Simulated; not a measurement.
# Charge state 0 of N_C in SiC (P6_3mc), part 2 of 2

Aim: the structure, spin and electronic states of N_C in SiC (P6_3mc) with charge 0. The model is a cell of 108 host atoms with 1 C taken out and 1 N put in.

Plane-wave PAW DFT, r2SCAN; relaxation and single points of a defect supercell.

So far: The structure; Relaxation, r2SCAN.

## Step 3: Single point

Level of this step: plane-wave PAW DFT, r2SCAN; single point of a neutral defect supercell on the structure relaxed with r2SCAN; PAW set soft_1.

Defect states can disperse in a cell of this size, so the energy is taken again at a 2×2×2 shifted mesh, on the relaxed structure. This run also reports how far each state near the gap is spread, and the spin density at the nuclei.

The sampling is now a 2×2×2 shifted mesh.

The input, q0_M1.point/input.yaml:

```yaml
crystal:
  checkpoint: "../q0_M1.relax.run"
  host: checkpoint
basis:
  ecutwfc: 500
  xc_grid: 2
hamiltonian:
  xc: r2scan
  pseudopotentials: { kind: paw, paw: { folder: soft_1 } }
kpoints:
  mp_grid: { grid: [2, 2, 2], shift: [0.5, 0.5, 0.5] }
magnetization:
  spin_polarized: true
  initial_magnetization: 1
  spin_locking: { lock_magnetization: hard }
scf:
  occupations: { method: fermi_dirac, width: 0.01 }
  max_iter: 60
output:
  forces: true
  eigenvalues: true
  charged_corrections:
    epsilon: [7.09, 7.09, 7.35]
    static_epsilon: [10.43, 10.43, 10.95]
    defect_position: [0.555556, 0.444444, 0.541528]
  eigenstates: { localisation: true }
  populations: true
  efg: {}
checkpoint:
  read: "../q0_M1.relax.run"
  write: "../q0_M1.point.run"
  compress: false
  write_wavefunctions: false
  write_every: 100000
```

Launch:

```sh
$ dft run input.yaml --threads 4 --pin off --max-ram 15073MiB --backend cpu --events-out ev --progress --plain --runs-dir out
```

Numbers of over 12 decimals in the logs are rounded to 6 here.

The log of the run:

```text
[...]
crystal.checkpoint: the structure is that of <dir>, a `relax` run, at its step 5: its result, under r2scan at a charge of 0 e; 108 atoms read, 0 with a starting moment; crystal.structure_sha256 for this input is
[...]
Crystal: 108 atoms, lattice volume = 1116.095 Å³
Basis set: ecut = 500 eV, 28399 PW (Γ), exchange–correlation on 144×144×240 points (8 copies of the dense FFT grid, shifted against one another)
Bands: 325, of which v1, the nominal top of the filled ones, is band 217 counted from 1 (216 counted from 0)
Symmetry: 1 space group operations
[...]
k-points: 4 of 8 (time reversal used)
[...]
Stability of the state it starts from, as read at its close in the collinear treatment: not read, because the mixer in use, unlike msr1, does not test its closes by its own steps (another_mixer); its run was given moments
Starting moments: Σ|m| = 1 μB on 108 of 108 sites; this step starts from the density that it was given
[...]
SCF iter  10: F=-48264.926675 eV  HF=-48264.926674 eV  |F-HF|=6.09e-9  |Δ(HF+E_count)|=  6.69e-10  Δρ=1.07e-6 (↑1.03e-6 ↓1.07e-6)  dr2=3.97e-8  dr2_τ=1.36e-10  dr2_m=4.00e-10  M=1.000 μB ∫|m|=1.085 μB  ethr=2.08e-11  ⟨swp⟩=3.0  Hψ=5954  notcnv=0
SCF 1 converged in 10 iterations: F = -48264.926675 eV  dr2 = 3.97e-8
[...]
this state was not tested for a lower state beside it, because the mixer in use, unlike msr1, does not test its closes by its own steps (another_mixer; see scf.mixing.algorithm and scf.lower_state_search)
SCF converged after 10 iterations
Magnetization: 1.0000 μB (217.0000 up, 216.0000 down)
Absolute magnetization: 1.0880 μB (∫|ρ↑−ρ↓|, with the PAW one-centre terms)
[...]
Per-site moments (μB) at R_I (Å): [(0.00159665, 0.776333), (0.00124835, 0.775313), (0.00486547, 0.774805), [... 105 left out ...]
Free energy (F): -48264.926675 eV
[...]
Internal energy: -48264.926103 eV  (E = F + TS)
E sigma→0 (E₀):  -48264.926389 eV
Entropy (-TS):   -0.000572 eV (-0.005 meV/atom)
Fermi energy:    12.015054 (↑ 12.079215, ↓ 10.681242) eV
[...]
--- Forces (eV/Å), atoms counted from 1 ---
  atom   1  Si    -0.00264694     0.00007446     0.00719409
  atom   2  Si    -0.01637468    -0.00238950     0.04671509
  [... 8 atoms left out ...]
  atom  11  C     -0.03671571     0.06969812    -0.04946735
  [... 35 atoms left out ...]
  atom  47  C     -0.01684038     0.08132057     0.03171813
  [... 3 atoms left out ...]
  atom  51  Si    -0.15010472     0.10983285    -0.03686574
  [... 1 atom left out ...]
  atom  53  Si     0.11017389    -0.19358558     0.15299501
  [... 3 atoms left out ...]
  atom  57  C     -0.04030957     0.02967844    -0.00093395
  [... 1 atom left out ...]
  atom  59  N      0.02817274    -0.01326834    -0.00041838
  [... 29 atoms left out ...]
  atom  89  Si    -0.03681069     0.00255767    -0.10402444
  [... 2 atoms left out ...]
  atom  92  C      0.13108077    -0.08162490    -0.03564764
  [... 2 atoms left out ...]
  atom  95  C     -0.05443388     0.01636460     0.03112841
  [... 5 atoms left out ...]
  atom 101  Si     0.21154284     0.00904169     0.16960600
  [... 7 atoms left out ...]
  max |Σ_I F_I| component: 9.61e-2 eV/Å
--- PAW observables at the nuclei: V_zz in 10²¹ V/m², potentials from the cell's mean, atoms counted from 1 ---
  [... 20 lines on atoms farther from the defect left out ...]
  atom  11  C  V_zz =    +0.322929   η = 0.7614   by run symmetry: allowed
            electrostatic potential = -418.369963 V   contact ρ = 865.628193 e/Å³   contact ρ_s (e/Å³): all electrons +0.176520, valence +0.164200
  [... 70 lines on atoms farther from the defect left out ...]
  atom  47  C  V_zz =    +0.334785   η = 0.2280   by run symmetry: allowed
[...]
atom  51  Si V_zz =    +5.530355   η = 0.0066   by run symmetry: allowed
[...]
atom  53  Si V_zz =    +5.346918   η = 0.0390   by run symmetry: allowed
[...]
atom  57  C  V_zz =    +0.234584   η = 0.8059   by run symmetry: allowed
[...]
atom  59  N  V_zz =    +0.231135   η = 0.4705   by run symmetry: allowed
[...]
atom  89  Si V_zz =    +5.173328   η = 0.0124   by run symmetry: allowed
[...]
atom  92  C  V_zz =    +0.378703   η = 0.0234   by run symmetry: allowed
[...]
atom  95  C  V_zz =    +0.327860   η = 0.1913   by run symmetry: allowed
[...]
atom 101  Si V_zz =    +5.360511   η = 0.0390   by run symmetry: allowed
[...]
--- Band table (eV; the first three rows and the last of 8) ---
[...]
[... further k-points left out ...]
--- Löwdin populations: 108 sites ---
  site symbol       q [e]    m [muB]
     0     Si      2.9348     0.0079
     1     Si      2.9336     0.0041
  [... 8 atoms left out ...]
    10      C      4.9732     0.0089
  [... 35 atoms left out ...]
    46      C      4.9740     0.0052
  [... 3 atoms left out ...]
    50     Si      2.9107     0.0512
  [... 1 atom left out ...]
    52     Si      2.9070     0.0409
  [... 3 atoms left out ...]
    56      C      4.9705     0.0013
  [... 1 atom left out ...]
    58      N      5.8302     0.0338
  [... 29 atoms left out ...]
    88     Si      2.9033     0.0365
  [... 2 atoms left out ...]
    91      C      4.9829     0.0001
  [... 2 atoms left out ...]
    94      C      4.9742     0.0051
  [... 5 atoms left out ...]
   100     Si      2.9070     0.0409
  [... 7 atoms left out ...]
  spilling = 0.010435 (of n_electrons = 433.000000)
```

Run time: 9.4 min. Hardware: 4 threads of Arm Neoverse V1, shared host; peak memory 9.2 GiB.

Reading the cycles: dr2 is the Hartree energy of the density residual (eV), the measure of convergence; HF is the Harris–Foulkes estimate of the energy, which meets the free energy F at convergence.

Under r2SCAN at a 2×2×2 shifted mesh the largest force component on this structure is 0.21 eV/Å, so it isn't at rest in these settings.

States next to the filling edge at the first k-point, on the run's own zero (eigenstates.tsv). The participation number counts the atoms that a state is spread over, of 108; bands count from 0.

```tsv
spin	band	energy (eV)	occupation	participation	largest share on	share
down	210	8.659	1.00	66.3	C60	0.03
down	211	8.759	1.00	70.4	C68	0.03
down	212	8.880	1.00	75.2	C7	0.03
down	213	8.919	1.00	72.8	C24	0.03
down	214	9.004	1.00	72.2	C79	0.03
down	215	9.133	1.00	78.0	C36	0.02
down	216	12.134	0.00	81.0	Si51	0.03
down	217	12.259	0.00	101.1	Si15	0.01
down	218	12.492	0.00	87.8	Si64	0.02
down	219	12.555	0.00	97.4	Si52	0.02
down	220	12.792	0.00	103.7	Si89	0.01
up	211	8.752	1.00	70.2	C68	0.03
up	212	8.873	1.00	75.5	C7	0.03
up	213	8.912	1.00	72.8	C24	0.03
up	214	8.997	1.00	72.0	C79	0.03
up	215	9.127	1.00	77.9	C36	0.02
up	216	12.034	0.99	70.8	Si51	0.04
up	217	12.223	0.00	98.6	Si15	0.02
up	218	12.445	0.00	80.1	Si64	0.02
up	219	12.521	0.00	94.7	Si52	0.02
up	220	12.744	0.00	101.5	Si51	0.02
up	221	13.251	0.00	97.8	Si51	0.02
```

Löwdin populations of the atoms near the centre, and their excess over far atoms of the same element, which can also hold differences between inequivalent host sites (the log counts sites from 0):

```tsv
atom	distance from the centre (Å)	electrons	excess
N59	0.01	5.830	-
Si89	1.90	2.903	-0.042
Si53	1.92	2.907	-0.038
Si101	1.92	2.907	-0.038
Si51	1.93	2.911	-0.034
C92	3.05	4.983	0.007
C57	3.06	4.971	-0.005
C95	3.06	4.974	-0.002
```

The atoms' spheres hold 0.20 of the 1 μB, none over 0.02 μB.

Isotropic hyperfine couplings from the contact spin densities (Fermi contact term with core polarisation, no dipolar part), the largest:

```tsv
atom	isotope	distance from the centre (Å)	contact spin density (e/Å³)	A (MHz)
N59	14N	0.01	0.994	47.6
Si50	29Si	3.16	0.253	-33.3
C107	13C	3.07	0.177	29.4
C11	13C	3.07	0.177	29.4
C105	13C	4.35	0.139	23.2
C9	13C	4.35	0.139	23.2
C81	13C	4.36	0.131	21.8
C21	13C	5.33	0.104	17.3
C69	13C	5.33	0.103	17.2
C58	13C	5.04	0.100	16.7
```

From the caveats of place-levels on the r2SCAN run of this state at a 2×2×2 shifted mesh, each cut to its opening words:

- charge 0 (1 μB): a band-filling correction moves a carrier to the host's band edge, which changes its energy by -0.007 eV
- charge 0 (1 μB): its sublattices stand up to 0.0097 Å off the host's, which by the two runs' forces adds about +0.01 eV to its energy against the host's, and moves the band [...]
- charge 0 (1 μB): its moments are held at its close (magnetization.spin_locking), by a field of 0.042 eV a Bohr magneton, and its energy and levels are of the state that this [...]
- charge 0 (1 μB): flagged: stability check not made

## Step 4: What came out

```json
{
  "charge": "0",
  "total moment": "1.00 μB, locked in the input",
  "energy gained in the first finished relaxation of this state as set up": "3.65 eV, from the randomly displaced start",
  "largest displacement from the ideal sites": "0.04 Å",
  "neighbours of N59": "Si 1.91, Si 1.92, Si 1.92, Si 1.92, C 3.05, C 3.06, C 3.06, C 3.06, C 3.07, C 3.07, C 3.07, C 3.07, C 3.07, C 3.07 Å",
  "move of N59 off its site": "0.01 Å",
  "states at the filling edge": "highest filled above lowest empty"
}
```

**Reading.** At charge 0 the cell relaxes by 3.65 eV from its start (a figure that depends in part on that start) in its first finished relaxation; after the last one (r2SCAN) atoms stand up to 0.04 Å from the ideal sites. place-levels (r2SCAN) holds charge 0 at 1 μB, and puts (+1/0) at 2.41 eV (with band filling) (no change of the lowest state) and (0/−1) at 2.41 eV (with band filling) (no change of the lowest state) above the valence top, with a gap of 2.37 eV. The energy fell by 3.648 eV from the randomly displaced start; against the sites as typed, Si51 ends farthest off, by 0.04 Å, once the mean shift is taken out. Under r2SCAN at a 2×2×2 shifted mesh, the highest filled level lies above the lowest empty one, over k-points or spin channels, under a smearing of 0.01 eV. Under r2SCAN at a 2×2×2 shifted mesh, the place-levels run that reads this state adds a band-filling term of -0.01 eV, which it does where it finds carriers beyond a band edge of the host. Under r2SCAN the spin or a carrier reads as spread out; as far as it is, those hyperfine couplings shrink as the cell grows and aren't those of a centre alone. Keep in mind: r2SCAN makes the gap too small and tends to spread out bound carriers; force components of up to 0.21 eV/Å remain in a run at the final settings.

[Logs are printed without paths, hosts, clocks, repeated set-up lines and the standing remarks that a program may print on its own settings, such as how far it seeks lower states.]

[Hosts, paths, dates, database ids (printed as entryN), source tags and the programs' standing remarks are cut or masked in the printed files.]

[A defect's name tells the site on which it was built; relaxed atoms can leave that site.]

[For some hosts the program warned that the k-mesh of the response run may be too coarse for force constants and the static dielectric constant; such warnings are not shown here.]
